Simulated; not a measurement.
Entries from a set of simulations; values are calculated unless marked as measured.

## Quasiparticle gap of SnS (Pnma)

It takes space group Pnma (No. 62, orthorhombic). The conventional cell has a = 11.200 Å, b = 3.987 Å, c = 4.334 Å, α = 90.00°, β = 90.00°, γ = 90.00°. Nearest to Sn lie 3 S at 2.63 to 2.67 Å. S has 3 Sn at 2.63 to 2.67 Å nearest. Farther neighbours and most contacts between anions are not listed.

| Property | Result |
| --- | --- |
| method | G0W0 on HSE06, plane waves, PAW (and 1 further level or step) |
| program | unnamed code |
| settings of one run | cutoff 420 eV, 2×4×4 k-mesh, default PAW, empty bands 1061, screening cutoff 180 eV, screening contour deformation, QP bands (v2, c2) |
| cost | 2 runs, 7.5 min in all on 1 × NVIDIA H100 80GB HBM3 (shared by 6 runs) with 2 threads of AMD EPYC 7R13 (Zen 3), shared host (the runs of this entry) |
| notes | In doubt: masses and optical values from hybrid runs of this build are listed as unsure (in some of the runs), which bears on the screening that GW takes from such a start. The cell and positions come from the Crystallography Open Database and are kept as given unless a step says otherwise. Limits: no spin-orbit coupling. The differences hold parts that these runs do not separate: finite bands, cutoffs and mesh, points of the zone that were not corrected, the start of G0W0, spin-orbit coupling missing from it, static nuclei, no electron-hole attraction, and what each experiment reads as the gap. How much each gives is not known from the steps shown. |
| HSE06 gap over mesh and listed points | 1.125 eV, from k = (0.000, 0.000, 0.450) to k = (0.000, 0.333, 0.000) |
| G0W0@HSE06 gap over 9 of 18 irreducible mesh points | 1.574 eV, from k = (-0.500, 0.000, -0.500) to k = Γ |
| GW settings | 2×4×4 mesh, 1061 empty bands, screening to 180 eV |
| known limits | finite bands, screening cutoff and k mesh; no spin-orbit coupling in G0W0 |

Over 9 of 18 irreducible mesh points the G0W0 gap is 1.574 eV, from k = (-0.500, 0.000, -0.500) to k = Γ. The HSE06 gap of this run on the mesh is 1.381 eV. The two states that bound the G0W0 gap lie that far apart at the start, so the correction of the gap is 1.574 − 1.381 = +0.193 eV. The valence state moves by 7.668 − 8.030 = −0.362 eV and the conduction state by 9.242 − 9.411 = −0.169 eV, on the run's own scale; how far single levels stand from their limit in bands is not shown.

[Runs of the session that timed out or met a known fault of the program may be left out.]

[Cells called generated may have been cut or substituted from an entry of the Crystallography Open Database or the Materials Project.]

[Hosts, paths, dates, database ids (printed as entryN), source tags and the programs' standing remarks are cut or masked in the printed files.]
